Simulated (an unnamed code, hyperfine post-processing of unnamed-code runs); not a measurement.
# 7Li NMR of paramagnetic Li3MnPCO7, part 2 of 2

How far does Mn shift the 7Li, 31P and 13C resonances of Li3MnPCO7 at 320 K?

DFT, PBEsol+U, plane-wave PAW, default files, collinear spin, scalar-relativistic.

So far, absolute magnetization (μB): step 2 (all moments parallel) 10.0.

## 3. Spin flips

Above the ordering point the moments are not free: their couplings set the Weiss constant, which scales every shift. Reversing one ion measures these couplings, and shows at once how much of each shift that ion sends.

The input, input.yaml:

```yaml
crystal:
  lattice:
    - [6.710929, 0.0, 0.0]
    - [0.0, 8.330014, 0.0]
    - [0.0, 0.0, 5.280658]
  atoms:
    - { symbol: Mn, position: [0.0, 0.6692708652, 1.006295824], spin: -4.2 }
    - { symbol: Mn, position: [0.5, 0.3307291348, 0.506295824], spin: 4.2 }
    - { symbol: P, position: [0.0, 0.4202851178, 0.5153216979] }
    - { symbol: P, position: [0.5, 0.5797148822, 0.0153216979] }
    - { symbol: O, position: [0.3165354312, 0.6765825538, 0.919845914] }
    - { symbol: O, position: [0.6834645688, 0.6765825538, 0.919845914] }
    - { symbol: O, position: [0.5, 0.4056911242, 0.9026438797] }
    - { symbol: O, position: [0.0, 0.4383497524, 0.8091996408] }
    - { symbol: O, position: [0.0, 0.8915634936, 0.7592993626] }
    - { symbol: O, position: [0.5, 0.0765827889, 0.6798690895] }
    - { symbol: O, position: [0.5, 0.8619666734, 0.4207128052] }
    - { symbol: O, position: [0.1834645688, 0.3234174462, 0.419845914] }
    - { symbol: O, position: [0.8165354312, 0.3234174462, 0.419845914] }
    - { symbol: O, position: [0.0, 0.5943088758, 0.4026438797] }
    - { symbol: O, position: [0.5, 0.5616502476, 0.3091996408] }
    - { symbol: O, position: [0.5, 0.1084365064, 0.2592993626] }
    - { symbol: O, position: [0.0, 0.9234172111, 0.1798690895] }
    - { symbol: O, position: [0.0, 0.1380333266, 0.9207128052] }
    - { symbol: C, position: [0.0, 0.9852332077, 0.9556701727] }
    - { symbol: C, position: [0.5, 0.0147667923, 0.4556701727] }
    - { symbol: Li, position: [0.5, 0.9290610408, 0.9877582268] }
    - { symbol: Li, position: [0.7897038105, 0.293478397, 1.0172017363] }
    - { symbol: Li, position: [0.2102961895, 0.293478397, 1.0172017363] }
    - { symbol: Li, position: [0.0, 0.0709389592, 0.4877582268] }
    - { symbol: Li, position: [0.7102961895, 0.706521603, 0.5172017363] }
    - { symbol: Li, position: [0.2897038105, 0.706521603, 0.5172017363] }
magnetization:
  spin_polarized: true
kpoints:
  mp_grid: { grid: [4, 3, 4] }
scf:
  lower_state_search: "off"
  occupations: { method: fermi_dirac, width: 0.02 }
hamiltonian:
  xc: pbesol
  hubbard: [{ species: Mn, l: d, u_eff: 3.9 }]
output:
  efg:
    contact_densities: true
    quadrupole_moments_barn: { Mn: 0.33, O: -0.02558, Li: -0.0401 }
  forces: false
```

Started as:

```sh
$ dft run input.yaml --threads 4 --pin off --max-ram 16384MiB --backend cpu --events-out ev --progress --plain --runs-dir out
```

The program printed:

```text
[a pick of lines, long numbers rounded; other set-up, energy and force rows are left out]
[...]
atom   1  Mn V_zz =    +1.418382   η = 0.6735   by run symmetry: allowed   C_q = +11.3178 MHz
[...]
atom   2  Mn V_zz =    +1.420100   η = 0.6756   by run symmetry: allowed   C_q = +11.3315 MHz
[...]
atom   3  P  V_zz =    +0.416090   η = 0.8349   by run symmetry: allowed
[...]
atom   4  P  V_zz =    +0.416149   η = 0.8349   by run symmetry: allowed
[...]
atom   5  O  V_zz =    +8.361538   η = 0.1592   by run symmetry: allowed   C_q = -5.1718 MHz
[...]
atom   6  O  V_zz =    +8.361538   η = 0.1592   by run symmetry: allowed   C_q = -5.1718 MHz
[...]
atom   7  O  V_zz =    +8.124256   η = 0.0061   by run symmetry: allowed   C_q = -5.0250 MHz
[...]
atom   8  O  V_zz =    +9.479484   η = 0.0061   by run symmetry: allowed   C_q = -5.8633 MHz
[...]
atom  16  O  V_zz =   +10.673406   η = 0.6722   by run symmetry: allowed   C_q = -6.6017 MHz
[...]
atom  17  O  V_zz =   +10.485882   η = 0.7437   by run symmetry: allowed   C_q = -6.4857 MHz
[...]
atom  18  O  V_zz =   +11.056844   η = 0.9372   by run symmetry: allowed   C_q = -6.8389 MHz
[...]
atom  19  C  V_zz =    +2.599786   η = 0.0150   by run symmetry: allowed
[...]
atom  20  C  V_zz =    +2.599765   η = 0.0150   by run symmetry: allowed
[...]
atom  21  Li V_zz =    +0.247859   η = 0.2760   by run symmetry: allowed   C_q = -0.2403 MHz
[...]
atom  22  Li V_zz =    +0.157827   η = 0.6825   by run symmetry: allowed   C_q = -0.1530 MHz
[...]
atom  23  Li V_zz =    +0.157827   η = 0.6825   by run symmetry: allowed   C_q = -0.1530 MHz
[...]
atom  24  Li V_zz =    +0.247845   η = 0.2760   by run symmetry: allowed   C_q = -0.2403 MHz
[...]
atom  25  Li V_zz =    +0.157816   η = 0.6824   by run symmetry: allowed   C_q = -0.1530 MHz
[...]
atom  26  Li V_zz =    +0.157816   η = 0.6824   by run symmetry: allowed   C_q = -0.1530 MHz
[...]
Occupation matrices written to <dir>
```

Elapsed: 54 s, on 4 threads of Arm Neoverse V2, shared host; peak memory 1.8 GiB.

The parallel state has -18795.4702 eV at zero smearing. Each flip reverses one ion with all its periodic images. It gives an energy and, by half the change of the contact field, the share of that set of ions in each shift at 320 K (ppm; atoms of one site can get unlike shares):

```tsv
atom reversed	energy (eV)	change (meV)	Li(1)	Li(2)	P	C	O(1)	O(2)	O(3)
Mn1	-18795.4712	-1.0	40 / 236	-37 / 8.9	6240 / 7010	0.6 / 867	414 / 14800	306 / 12500	85 / 14400
```

In mean-field theory Θ = ΔE (S + 1) / (6 S k_B): Θ = -3 K. Couplings between an ion and its own images are missing, and in this cell images lie no farther than 1.2 times the shortest distance between magnetic ions, so couplings that may matter are lost and this Θ is not relied on. Θ = 0 is used for the shifts.

## 4. Cost against result

Spin transfer to the ligands hangs on how far the functional delocalises the open shell, so other levels show how much the fields depend on it.

Contact fields (T) with all moments parallel; times on 4 threads of Arm Neoverse V2, shared host.

```tsv
level	moment (μB)	time	Li(1)	Li(2)	P	C	O(1)	O(2)
PBEsol +U Mn 3.9 eV	10.00	59 s	0.0564	-0.00575	2.71	0.177	3.10	2.61
PBEsol	10.00	48 s	0.0794	-0.00457	3.47	0.176	4.01	3.45
PBEsol +U Mn 5 eV	10.00	49 s	0.0514	-0.00560	2.54	0.178	2.88	2.40
```

## 5. Shifts at temperature

The shift is δ = B · g μB (S + 1) / (3 k_B (T − Θ)) with g = 2; at 320 K and Θ = 0 K one tesla gives 4898 ppm. The anisotropy is a sum over point dipoles on the Mn ions, scaled alike; on atoms bound to Mn, spin in their own p shell adds an anisotropy that this leaves out.

```tsv
site	nucleus	δ_iso (ppm)	reduced anisotropy (ppm)	asymmetry
Li(1)	7Li	276	599	0.98
Li(2)	7Li	-28	-628	0.69
P	31P	13200	-932	0.78
C	13C	867	2620	0.01
O(1)	17O	15200	4250	0.06
O(2)	17O	12800	4820	0.14
O(3)	17O	14500	3540	0.29
O(4)	17O	10100	3830	0.13
O(5)	17O	9750	3780	0.06
O(6)	17O	549	696	0.57
```

The reduced anisotropy is δ_zz − δ_iso, with zz the principal value farthest from δ_iso. The Weiss constant adds its own doubt: exchange couplings from semilocal functionals with a U can miss even their sign, and a Θ lower by 100 K would lower every shift by 24 %.

7Li MAS at 11.7 T (193.6 MHz), 20 kHz, 320 K; contact and dipolar shift alone, no orbital or quadrupolar part; lines under 1.5 % of the strongest are left out. NMR lines, with heights relative to the strongest:

```tsv
position (ppm)	label	intensity
-751.2	Li(2) -7	4.8
-647.9	Li(2) -6	14
-544.6	Li(2) -5	34
-447.0	Li(1) -7	1.7
-441.3	Li(2) -4	55
-343.7	Li(1) -6	5.7
-338.0	Li(2) -3	68
-240.4	Li(1) -5	15
-234.7	Li(2) -2	38
-137.1	Li(1) -4	29
-131.4	Li(2) -1	70
-33.8	Li(1) -3	35
-28.1	Li(2) centre	100
69.5	Li(1) -2	29
75.2	Li(2) +1	93
172.8	Li(1) -1	42
178.5	Li(2) +2	97
276.1	Li(1) centre	54
281.7	Li(2) +3	77
379.4	Li(1) +1	42
385.0	Li(2) +4	51
482.7	Li(1) +2	27
488.3	Li(2) +5	20
586.0	Li(1) +3	34
591.6	Li(2) +6	6.2
689.3	Li(1) +4	29
694.9	Li(2) +7	1.6
792.6	Li(1) +5	15
895.9	Li(1) +6	5.9
999.2	Li(1) +7	1.8
```

31P MAS at 11.7 T (201.8 MHz), 20 kHz, 320 K; contact and dipolar shift alone, no orbital or quadrupolar part; lines under 1.5 % of the strongest are left out. NMR lines, with heights relative to the strongest:

```tsv
position (ppm)	label	intensity
12159.7	P -11	2.5
12258.8	P -10	7.1
12357.9	P -9	17
12457.0	P -8	33
12556.1	P -7	49
12655.2	P -6	55
12754.2	P -5	41
12853.3	P -4	47
12952.4	P -3	51
13051.5	P -2	58
13150.6	P -1	66
13249.7	P centre	86
13348.8	P +1	100
13447.9	P +2	87
13546.9	P +3	65
13646.0	P +4	49
13745.1	P +5	67
13844.2	P +6	61
13943.3	P +7	41
14042.4	P +8	20
14141.5	P +9	8.1
14240.6	P +10	2.7
```

## 6. Summary of results

```json
{"spin of Mn": "2.50", "Weiss constant, mean field (rough, not used)": "-3 K", "7Li contact shift at 320 K, Θ = 0 K": "276, -28 ppm", "31P contact shift at 320 K, Θ = 0 K": "13200 ppm", "13C contact shift at 320 K, Θ = 0 K": "867 ppm", "17O contact shift at 320 K, Θ = 0 K": "15200, 12800, 14500, 10100, 9750, 549 ppm"}
```

In words: At 320 K the Mn moments shift 7Li on Li(1) by 276 ppm, 7Li on Li(2) by -28 ppm, 31P on P by 13200 ppm, 13C on C by 867 ppm, 17O on O(1) by 15200 ppm and 17O on O(2) by 12800 ppm, scaled with a pure Curie law. No measured Weiss constant is at hand, and the one from single flips is too rough to scale with, so the shifts are given for a pure Curie law; each 30 K of Θ would move them by about 9 %. Over the levels shown that keep the moment, the field at Li(1) runs from 0.0514 T (PBEsol +U Mn 5 eV) to 0.0794 T (PBEsol). 1 further run of this session (trial settings, or flips that did not finish) is not shown. The shift of Li(2) is negative: the spin density at the nucleus is opposite to the Mn moments, the mark of spin polarisation outweighing delocalisation. All this holds only well above the ordering temperature and the strongest exchange, neither of which is computed. The orbital (chemical) shift and the pseudocontact shift from g anisotropy are not included. For anions bound to the magnetic ion the point-dipole anisotropy lacks the spin in their own p orbitals, and their lines are broad and relax fast. On O(6) total and valence fields differ by over a quarter of the total (by up to 0.45 times the total); that core part hangs on the functional and on the program's treatment of the cores, and where it exceeds the total neither size nor sign of the shift is settled. The dipole sum is for a spherical crystallite; bulk susceptibility, which broadens real lines, and quadrupolar couplings are left out.

[Logs are printed without paths, hosts, clocks, repeated set-up lines and the standing remarks that a program may print on its own settings, such as how far it seeks lower states.]

[Hosts, paths, dates, database ids (printed as entryN), source tags and the programs' standing remarks are cut or masked in the printed files.]
